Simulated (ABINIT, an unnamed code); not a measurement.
# A GW chain in ABINIT: Te2W (P6_3/mmc)

Wanted: ground state, empty states, screening and self-energy for Te2W (P6_3/mmc).

Program: ABINIT 10.8.3. Level of theory: PBEsol and many-body steps on it, plane waves. Results are calculated unless marked as measured.

### Step 1. The structure

Symmetry: P6_3/mmc, No. 194, hexagonal system. The conventional cell has a = 3.562 Å, b = 3.562 Å, c = 14.847 Å, α = 90.00°, β = 90.00°, γ = 120.00°. Nearest to Te lie 3 W at 2.73 Å. Nearest to W lie 6 Te at 2.73 Å. Farther neighbours and most contacts between anions are not listed.

The cell and positions are those that the Materials Project relaxed with its own functionals (PBE, PBE+U or r2SCAN), kept fixed. Spin-orbit coupling is left out unless a step names it.

### Step 2. Ground state

This step: ABINIT 10.8.3; DFT, PBEsol, plane waves, norm-conserving pseudopotentials.

The ground-state density comes first.

run.abi reads:

```
acell 3*1.0 Angstrom
rprim 
  3.561546647824 -0.000000000006 0.000000000000
  -1.780773323907 3.084389873782 0.000000000000
  0.000000000000 0.000000000000 14.847225700000
ntypat 2
znucl 52 74
natom 6
typat 1 1 1 1 2 2
xred 
  0.333333333333 0.666666666667 0.870815100000
  0.666666666667 0.333333333333 0.129184900000
  0.666666666667 0.333333333333 0.370815100000
  0.333333333333 0.666666666667 0.629184900000
  0.333333333333 0.666666666667 0.250000000000
  0.666666666667 0.333333333333 0.750000000000
pp_dirpath "pseudos"
pseudos "Te.upf, W.upf"
ecut 58
ngkpt 6 6 2
nshiftk 1
shiftk 0 0 0
kptopt 1
chksymbreak 0
nband 69
occopt 1
tolvrs 1e-10
nstep 60
prtwf 0
optforces 0
optstress 0
indata_prefix "in"
outdata_prefix "out"
tmpdata_prefix "tmp"
```

The run is started by

```bash
> OMP_NUM_THREADS=1 mpirun -n 8 abinit run.abi > log
```

Numbers of over 12 decimals in the logs are rounded to 6 here.

The log of the run:

```text
.Version 10.8.3 of ABINIT. v10.8.2 released Aug 2026.

 Symmetries : space group P6_3/m m c (#194); Bravais hP (primitive hexag.)
================================================================================
 Values of the parameters that define the memory need of the present run
     intxc =       0    ionmov =       0      iscf =       7    lmnmax =       8
     lnmax =       8     mgfft =     200  mpssoang =       4    mqgrid =    9619
     natom =       6  nloc_mem =       1    nspden =       1   nspinor =       1
    nsppol =       1      nsym =      24    n1xccc =    2501    ntypat =       2
    occopt =       1   xclevel =       2
-    mband =          69        mffmem =           1         mkmem =           2
       mpw =       23266          nfft =      460800          nkpt =          14
================================================================================
  Rough estimation (10% accuracy) of disk space for files :
================================================================================

--------------------------------------------------------------------------------
------------- Echo of variables that govern the present computation ------------
--------------------------------------------------------------------------------
 -outvars: echo values of preprocessed input variables --------
            acell      1.8897261259E+00  1.8897261259E+00  1.8897261259E+00 Bohr

      chksymbreak           0
             ecut      5.80000000E+01 Hartree
-          fftalg         312

              ixc     -116133
              kpt      0.00000000E+00  0.00000000E+00  0.00000000E+00
                       1.66666667E-01  0.00000000E+00  0.00000000E+00
                       3.33333333E-01  0.00000000E+00  0.00000000E+00
                       5.00000000E-01  0.00000000E+00  0.00000000E+00
                       1.66666667E-01  1.66666667E-01  0.00000000E+00
                       3.33333333E-01  1.66666667E-01  0.00000000E+00
                       3.33333333E-01  3.33333333E-01  0.00000000E+00
                       0.00000000E+00  0.00000000E+00  5.00000000E-01
                       1.66666667E-01  0.00000000E+00  5.00000000E-01
                       3.33333333E-01  0.00000000E+00  5.00000000E-01
                       5.00000000E-01  0.00000000E+00  5.00000000E-01
[...]
kptrlatt        6    0    0      0    6    0      0    0    2
          kptrlen      4.03820865E+01
P           mkmem           2
            natom           6
            nband          69
            ngfft          48      48     200
             nkpt          14
            nstep          60
             nsym          24
           ntypat           2
              occ      2.000000  2.000000  2.000000  2.000000  2.000000  2.000000
                       2.000000  2.000000  2.000000  2.000000  2.000000  2.000000
                       2.000000  2.000000  2.000000  2.000000  2.000000  2.000000
                       2.000000  2.000000  2.000000  2.000000  2.000000  2.000000
                       2.000000  2.000000  2.000000  2.000000  2.000000  2.000000
                       2.000000  2.000000  2.000000  2.000000  2.000000  2.000000
                       2.000000  2.000000  2.000000  2.000000  2.000000  2.000000
                       2.000000  2.000000  2.000000  2.000000  2.000000  2.000000
                       2.000000  2.000000  2.000000  2.000000  2.000000  2.000000
                       2.000000  2.000000  2.000000  2.000000  2.000000  2.000000
                       2.000000  2.000000  0.000000  0.000000  0.000000  0.000000
[...]
optforces           0
        optstress           0
            prtwf           0
            rprim      3.5615466478E+00 -6.0000000000E-12  0.0000000000E+00
[...]
spgroup         194

           tolvrs      1.00000000E-10

             xred      3.3333333333E-01  6.6666666667E-01  8.7081510000E-01
[...]
znucl       52.00000   74.00000

================================================================================

 chkinp: Checking input parameters for consistency.

================================================================================
== DATASET  1 ==================================================================
-   mpi_nproc: 8, omp_nthreads: 1 (-1 if OMP is not activated)

--- !DatasetInfo
iteration_state: {dtset: 1, }
dimensions: {natom: 6, nkpt: 14, mband: 69, nsppol: 1, nspinor: 1, nspden: 1, mpw: 23266, }
cutoff_energies: {ecut:  58.0, pawecutdg:  -1.0, }
electrons: {nelect:   1.24000000E+02, charge:   0.00000000E+00, occopt:   1.00000000E+00, tsmear:   1.00000000E-02, }

 Real(R)+Recip(G) space primitive vectors, cartesian coordinates (Bohr,Bohr^-1):
 R(1)=  6.7303477  0.0000000  0.0000000  G(1)=  0.1485807  0.0857831  0.0000000
 R(2)= -3.3651739  5.8286521  0.0000000  G(2)=  0.0000000  0.1715663  0.0000000
 R(3)=  0.0000000  0.0000000 28.0571903  G(3)=  0.0000000  0.0000000  0.0356415
 Unit cell volume ucvol=  1.1006515E+03 bohr^3
 Angles (23,13,12)=  9.00000000E+01  9.00000000E+01  1.20000000E+02 degrees

 getcut: wavevector=  0.0000  0.0000  0.0000  ngfft=  48  48 200
         ecut(hartree)=     58.000   => boxcut(ratio)=   2.07925

--- Pseudopotential description ------------------------------------------------
[...]
- W Generated using ONCVPSP code by D. R. Hamann
- 74.00000  14.00000  180301                  znucl, zion, pspdat
12 -116133 3 -1 1396                          pspcod,pspxc,lmax,lloc,mmax
     nproj     2     2     2     2
  pspatm : epsatm=   11.51367016
         --- l  ekb(1:nproj) -->
[...]
pspatm: atomic psp has been read  and splines computed

   1.73774247E+04                                ecore*ucvol(ha*bohr**3)
--------------------------------------------------------------------------------

_setup2: Arith. and geom. avg. npw (full set) are   23219.931   23219.901

================================================================================

--- !BeginCycle
iteration_state: {dtset: 1, }
solver: {iscf: 7, nstep: 60, nline: 4, wfoptalg: 0, }
tolerances: {tolvrs: 1.00E-10, }

     iter   Etot(hartree)      deltaE(h)  residm     vres2
 ETOT  1  -1272.3150479965    -1.272E+03 1.494E+00 1.016E+03
 ETOT  2  -1275.3312273634    -3.016E+00 1.150E-01 1.381E+03
 ETOT  3  -1275.3592084217    -2.798E-02 9.094E-02 2.391E+02
 ETOT  4  -1275.3588348329     3.736E-04 1.519E-02 2.360E+02
 ETOT  5  -1275.3637581435    -4.923E-03 7.390E-03 2.799E+00
 ETOT  6  -1275.3639112858    -1.531E-04 2.126E-03 3.943E-01
 ETOT  7  -1275.3639186297    -7.344E-06 2.049E-03 7.773E-03
 ETOT  8  -1275.3639188607    -2.309E-07 1.067E-03 3.028E-03
 ETOT  9  -1275.3639189258    -6.510E-08 1.105E-03 3.946E-05
 ETOT 10  -1275.3639189267    -8.831E-10 6.593E-04 2.707E-07
 ETOT 11  -1275.3639189268    -1.169E-10 7.037E-04 4.641E-08
 ETOT 12  -1275.3639189268     3.411E-12 4.000E-04 2.052E-09
 ETOT 13  -1275.3639189266     1.617E-10 4.235E-04 3.706E-10
 ETOT 14  -1275.3639189267    -8.595E-11 2.372E-04 8.908E-11

 At SCF step   14       vres2   =  8.91E-11 < tolvrs=  1.00E-10 =>converged.

--- !ResultsGS
iteration_state: {dtset: 1, }
comment   : Summary of ground state results
lattice_vectors:
- [  6.7303477,  -0.0000000,   0.0000000, ]
- [ -3.3651739,   5.8286521,   0.0000000, ]
- [  0.0000000,   0.0000000,  28.0571903, ]
lattice_lengths: [   6.73035,    6.73035,   28.05719, ]
lattice_angles: [ 90.000,  90.000, 120.000, ] # degrees, (23, 13, 12)
lattice_volume:   1.1006515E+03
convergence: {deltae: -8.595E-11, res2:  8.908E-11, residm:  2.372E-04, diffor:  0.000E+00, }
etotal    :  -1.27536392E+03
entropy   :   0.00000000E+00
fermie    :   3.34542967E-01
cartesian_stress_tensor: null
pressure_GPa: null
xred      :
- [  3.3333E-01,   6.6667E-01,   8.7082E-01, Te]
- [  6.6667E-01,   3.3333E-01,   1.2918E-01, Te]
- [  6.6667E-01,   3.3333E-01,   3.7082E-01, Te]
- [  3.3333E-01,   6.6667E-01,   6.2918E-01, Te]
- [  3.3333E-01,   6.6667E-01,   2.5000E-01,  W]
- [  6.6667E-01,   3.3333E-01,   7.5000E-01,  W]
cartesian_forces: null
force_length_stats: {min: null, max: null, mean: null, }

 Integrated electronic density in atomic spheres:
 ------------------------------------------------
 Atom  Sphere_radius  Integrated_density
[...]
================================================================================

 ----iterations are completed or convergence reached----

 Mean square residual over all n,k,spin=   85.316E-08; max=  23.723E-05
 reduced coordinates (array xred) for    6 atoms
[...]
0.666666666667      0.333333333333      0.129184900000
       0.666666666667      0.333333333333      0.370815100000
       0.333333333333      0.666666666667      0.629184900000
       0.333333333333      0.666666666667      0.250000000000
       0.666666666667      0.333333333333      0.750000000000
 rms dE/dt=  0.0000E+00; max dE/dt=  0.0000E+00; dE/dt below (all hartree)
    1       0.000000000000      0.000000000000      0.000000000000
    2       0.000000000000      0.000000000000      0.000000000000
    3       0.000000000000      0.000000000000      0.000000000000
    4       0.000000000000      0.000000000000      0.000000000000
    5       0.000000000000      0.000000000000      0.000000000000
    6       0.000000000000      0.000000000000      0.000000000000

 cartesian coordinates (angstrom) at end:
    1      3.33e-12     2.056260    12.929188
    2      1.780773     1.028130     1.918037
    3      1.780773     1.028130     5.505575
    4      3.33e-12     2.056260     9.341650
    5      3.33e-12     2.056260     3.711806
    6      1.780773     1.028130    11.135419
 length scales=  1.889726125908  1.889726125908  1.889726125908 bohr
              =  1.000000000000  1.000000000000  1.000000000000 angstroms
 prteigrs : about to open file out_EIG
 Fermi (or HOMO) energy (hartree) =   0.33454   Average Vxc (hartree)=  -0.39708
 Eigenvalues (hartree) for nkpt=  14  k points:
 kpt#   1, nband= 69, wtk=  0.01389, kpt=  0.0000  0.0000  0.0000 (reduced coord)
  -5.51143   -5.51143   -5.51143   -5.51143   -3.67819   -3.67819   -3.67819   -3.67819
  -3.67819   -3.67819   -3.67819   -3.67819   -3.67606   -3.67606   -3.67606   -3.67606
  -2.38510   -2.38510   -1.06941   -1.06941   -1.06877   -1.06877   -1.06877   -1.06877
  -1.01065   -1.01065   -1.01064   -1.01064   -1.01022   -1.01022   -1.01022   -1.01022
  -1.00870   -1.00870   -1.00869   -1.00869   -1.00842   -1.00840   -1.00826   -1.00826
  -1.00825   -1.00825   -1.00805   -1.00803   -0.14941   -0.14515   -0.10661   -0.09860
   0.11305    0.14010    0.23157    0.26266    0.26266    0.26290    0.26290    0.29673
   0.29673    0.29736    0.29736    0.30009    0.30333    0.33160    0.44316    0.44319
   0.44492    0.44617    0.45261    0.45498    0.45687
 prteigrs : prtvol=0 or 1, do not print more k-points.

--- !EnergyTerms
iteration_state     : {dtset: 1, }
comment             : Components of total free energy in Hartree
kinetic             :  4.18884744514466E+02
hartree             :  4.43964016192527E+02
xc                  : -1.79463777233179E+02
Ewald energy        : -6.18127694603474E+02
psp_core            :  1.57883082141532E+01
local_psp           : -1.32004201747730E+03
non_local_psp       : -3.63674985338920E+01
total_energy        : -1.27536391892670E+03
total_energy_eV     : -3.47044202021025E+04
band_energy         : -1.89214514126059E+02

== END DATASET(S) ==============================================================
================================================================================

 -outvars: echo values of variables after computation  --------
           etotal     -1.2753639189E+03
            nband          69
             nkpt          14
          spgroup         194
 [... the other variables as echoed above ...]

 Calculation completed.
```

It took 6.2 min on 8 MPI ranks of Intel Xeon Platinum 8259CL at 2.50GHz (Skylake/Cascade Lake), shared host; peak memory 1.9 GiB.

Numbers from this step:

| Property | Result |
| --- | --- |
| total energy | -34704.4202 eV |
| gap | 0.9402 eV |
| k of the valence top | 0.3333, 0.3333, 0 |
| k of the conduction bottom | 0.3333, 0.3333, 0 |
| least direct gap | 0.9402 eV |

The gap is direct, at (0.333, 0.333, 0.000).

### Step 3. Empty states on the mesh, 3×3×1 mesh, 228 bands

The sums over transitions need many empty states on a uniform mesh; this step solves for them.

Edit run.abi of step 2 so:

```diff
@@ -19,3 +19,3 @@
 ecut 58
-ngkpt 6 6 2
+ngkpt 3 3 1
 nshiftk 1
@@ -24,9 +24,10 @@
 chksymbreak 0
-nband 69
-occopt 1
-tolvrs 1e-10
+iscf -2
+irdden 1
+istwfk *1
+nband 228
+nbdbuf 20
+tolwfr 1e-09
 nstep 60
-prtwf 0
-optforces 0
-optstress 0
+prtvol 0
 indata_prefix "in"
```

The log of the run:

```text
.Version 10.8.3 of ABINIT. v10.8.2 released Aug 2026.

 Symmetries : space group P6_3/m m c (#194); Bravais hP (primitive hexag.)
[... echo of the input left out ...]
== DATASET  1 ==================================================================
-   mpi_nproc: 8, omp_nthreads: 1 (-1 if OMP is not activated)
-    --> not optimal distribution: autoparal keyword recommended in input file <--

--- !DatasetInfo
iteration_state: {dtset: 1, }
dimensions: {natom: 6, nkpt: 3, mband: 228, nsppol: 1, nspinor: 1, nspden: 1, mpw: 23257, }
cutoff_energies: {ecut:  58.0, pawecutdg:  -1.0, }
electrons: {nelect:   1.24000000E+02, charge:   0.00000000E+00, occopt:   1.00000000E+00, tsmear:   1.00000000E-02, }

 Real(R)+Recip(G) space primitive vectors, cartesian coordinates (Bohr,Bohr^-1):
 R(1)=  6.7303477  0.0000000  0.0000000  G(1)=  0.1485807  0.0857831  0.0000000
 R(2)= -3.3651739  5.8286521  0.0000000  G(2)=  0.0000000  0.1715663  0.0000000
 R(3)=  0.0000000  0.0000000 28.0571903  G(3)=  0.0000000  0.0000000  0.0356415
 Unit cell volume ucvol=  1.1006515E+03 bohr^3
 Angles (23,13,12)=  9.00000000E+01  9.00000000E+01  1.20000000E+02 degrees

 getcut: wavevector=  0.0000  0.0000  0.0000  ngfft=  48  48 200
         ecut(hartree)=     58.000   => boxcut(ratio)=   2.07925

--- Pseudopotential description ------------------------------------------------
- Te Generated using ONCVPSP code by D. R. Hamann
- 52.00000  24.00000  180301                  znucl, zion, pspdat
12 -116133 2 -1 1294                          pspcod,pspxc,lmax,lloc,mmax
     nproj     2     2     2     0
  pspatm : epsatm=   29.27829527
         --- l  ekb(1:nproj) -->
             0    9.086340   -0.385570
             1    3.231188   -0.744273
             2   -3.392387   -0.991519
 pspatm: atomic psp has been read  and splines computed

- W Generated using ONCVPSP code by D. R. Hamann
- 74.00000  14.00000  180301                  znucl, zion, pspdat
12 -116133 3 -1 1396                          pspcod,pspxc,lmax,lloc,mmax
     nproj     2     2     2     2
  pspatm : epsatm=   11.51367016
         --- l  ekb(1:nproj) -->
[...]
pspatm: atomic psp has been read  and splines computed

--------------------------------------------------------------------------------

================================================================================
 prteigrs : about to open file out_EIG
 Non-SCF case, kpt    1 (  0.00000  0.00000  0.00000), residuals and eigenvalues=
  5.87E-10  5.79E-10  5.57E-10  5.06E-10  4.80E-10  3.51E-10  2.42E-10  2.35E-10
  5.24E-10  2.60E-10  2.40E-10  2.07E-10  1.58E-10  2.58E-10  1.95E-10  2.57E-10
  3.85E-10  3.92E-10  1.89E-10  1.51E-10  1.87E-10  3.34E-10  1.25E-10  2.10E-10
[...]
2.06E-05  5.89E-05  4.41E-04  5.23E-05
 -5.5114E+00 -5.5114E+00 -5.5114E+00 -5.5114E+00 -3.6782E+00 -3.6782E+00
 -3.6782E+00 -3.6782E+00 -3.6782E+00 -3.6782E+00 -3.6782E+00 -3.6782E+00
 -3.6761E+00 -3.6761E+00 -3.6761E+00 -3.6761E+00 -2.3851E+00 -2.3851E+00
[...]
2.0979E+00  2.1110E+00  2.1110E+00  2.1133E+00  2.1133E+00  2.1218E+00
  2.1445E+00  2.1445E+00  2.1462E+00  2.1483E+00  2.1500E+00  2.1524E+00
 prteigrs : prtvol=0 or 1, do not print more k-points.

--- !ResultsGS
iteration_state: {dtset: 1, }
comment   : Summary of ground state results
lattice_vectors:
- [  6.7303477,  -0.0000000,   0.0000000, ]
- [ -3.3651739,   5.8286521,   0.0000000, ]
- [  0.0000000,   0.0000000,  28.0571903, ]
lattice_lengths: [   6.73035,    6.73035,   28.05719, ]
lattice_angles: [ 90.000,  90.000, 120.000, ] # degrees, (23, 13, 12)
lattice_volume:   1.1006515E+03
convergence: {deltae:  0.000E+00, res2:  0.000E+00, residm:  9.995E-10, diffor:  0.000E+00, }
etotal    :  -1.27536392E+03
entropy   :   0.00000000E+00
fermie    :   3.34542967E-01
cartesian_stress_tensor: null
pressure_GPa: null
xred      :
- [  3.3333E-01,   6.6667E-01,   8.7082E-01, Te]
- [  6.6667E-01,   3.3333E-01,   1.2918E-01, Te]
- [  6.6667E-01,   3.3333E-01,   3.7082E-01, Te]
- [  3.3333E-01,   6.6667E-01,   6.2918E-01, Te]
- [  3.3333E-01,   6.6667E-01,   2.5000E-01,  W]
- [  6.6667E-01,   3.3333E-01,   7.5000E-01,  W]
cartesian_forces: null
force_length_stats: {min: null, max: null, mean: null, }

 Integrated electronic density in atomic spheres:
 ------------------------------------------------
 Atom  Sphere_radius  Integrated_density
[...]
================================================================================

 ----iterations are completed or convergence reached----

 Mean square residual over all n,k,spin=   43.618E-11; max=  99.949E-11
 reduced coordinates (array xred) for    6 atoms
[...]
0.333333333333      0.666666666667      0.250000000000
       0.666666666667      0.333333333333      0.750000000000

 cartesian coordinates (angstrom) at end:
    1      3.33e-12     2.056260    12.929188
    2      1.780773     1.028130     1.918037
[...]
6      1.780773     1.028130    11.135419
 length scales=  1.889726125908  1.889726125908  1.889726125908 bohr
              =  1.000000000000  1.000000000000  1.000000000000 angstroms
 prteigrs : about to open file out_EIG
 Eigenvalues (hartree) for nkpt=   3  k points:
 kpt#   1, nband=228, wtk=  0.11111, kpt=  0.0000  0.0000  0.0000 (reduced coord)
[...]
2.00994    2.03043    2.03766    2.06041    2.06118    2.07450    2.07451    2.09791
   2.09791    2.11100    2.11105    2.11328    2.11329    2.12176    2.14449    2.14453
   2.14620    2.14833    2.15000    2.15244
 prteigrs : prtvol=0 or 1, do not print more k-points.

== END DATASET(S) ==============================================================
================================================================================

 -outvars: echo values of variables after computation  --------
            nband         228
             nkpt           3
          spgroup         194
 [... the other variables as echoed above ...]

 Calculation completed.
```

Wall time 7.4 min (8 MPI ranks); peak memory 1.2 GiB.

Numbers from this step:

| Quantity | Value |
| --- | --- |
| gap | 0.9402 eV |
| k of the valence top | 0.3333, 0.3333, 0 |
| k of the conduction bottom | 0.3333, 0.3333, 0 |
| least direct gap | 0.9402 eV |
| k points computed | 3 |
| lowest point of the top converged band, above the valence top | 45.13 eV |

On this mesh the gap is 0.940 eV.

[end of part 1 of 2]

[Paths, hosts, dates, memory and timing lines, banners, echoed tables and standing remarks are left out of the program output.]

[Logs are printed without paths, hosts, clocks, repeated set-up lines and the standing remarks that a program may print on its own settings, such as how far it seeks lower states.]

[Runs of the session that timed out or met a known fault of the program may be left out.]

[Hosts, paths, dates, database ids (printed as entryN), source tags and the programs' standing remarks are cut or masked in the printed files.]

[G0W0 gaps are taken among the corrected bands and points alone; a level outside them can change the order at an edge.]

[Where the unnamed code stands beside ABINIT at settings called matched, ABINIT's density can come from a denser mesh and the files from another edition; pairs whose starting gaps differed by over 0.03 eV were left out, so agreement reads better than it is.]
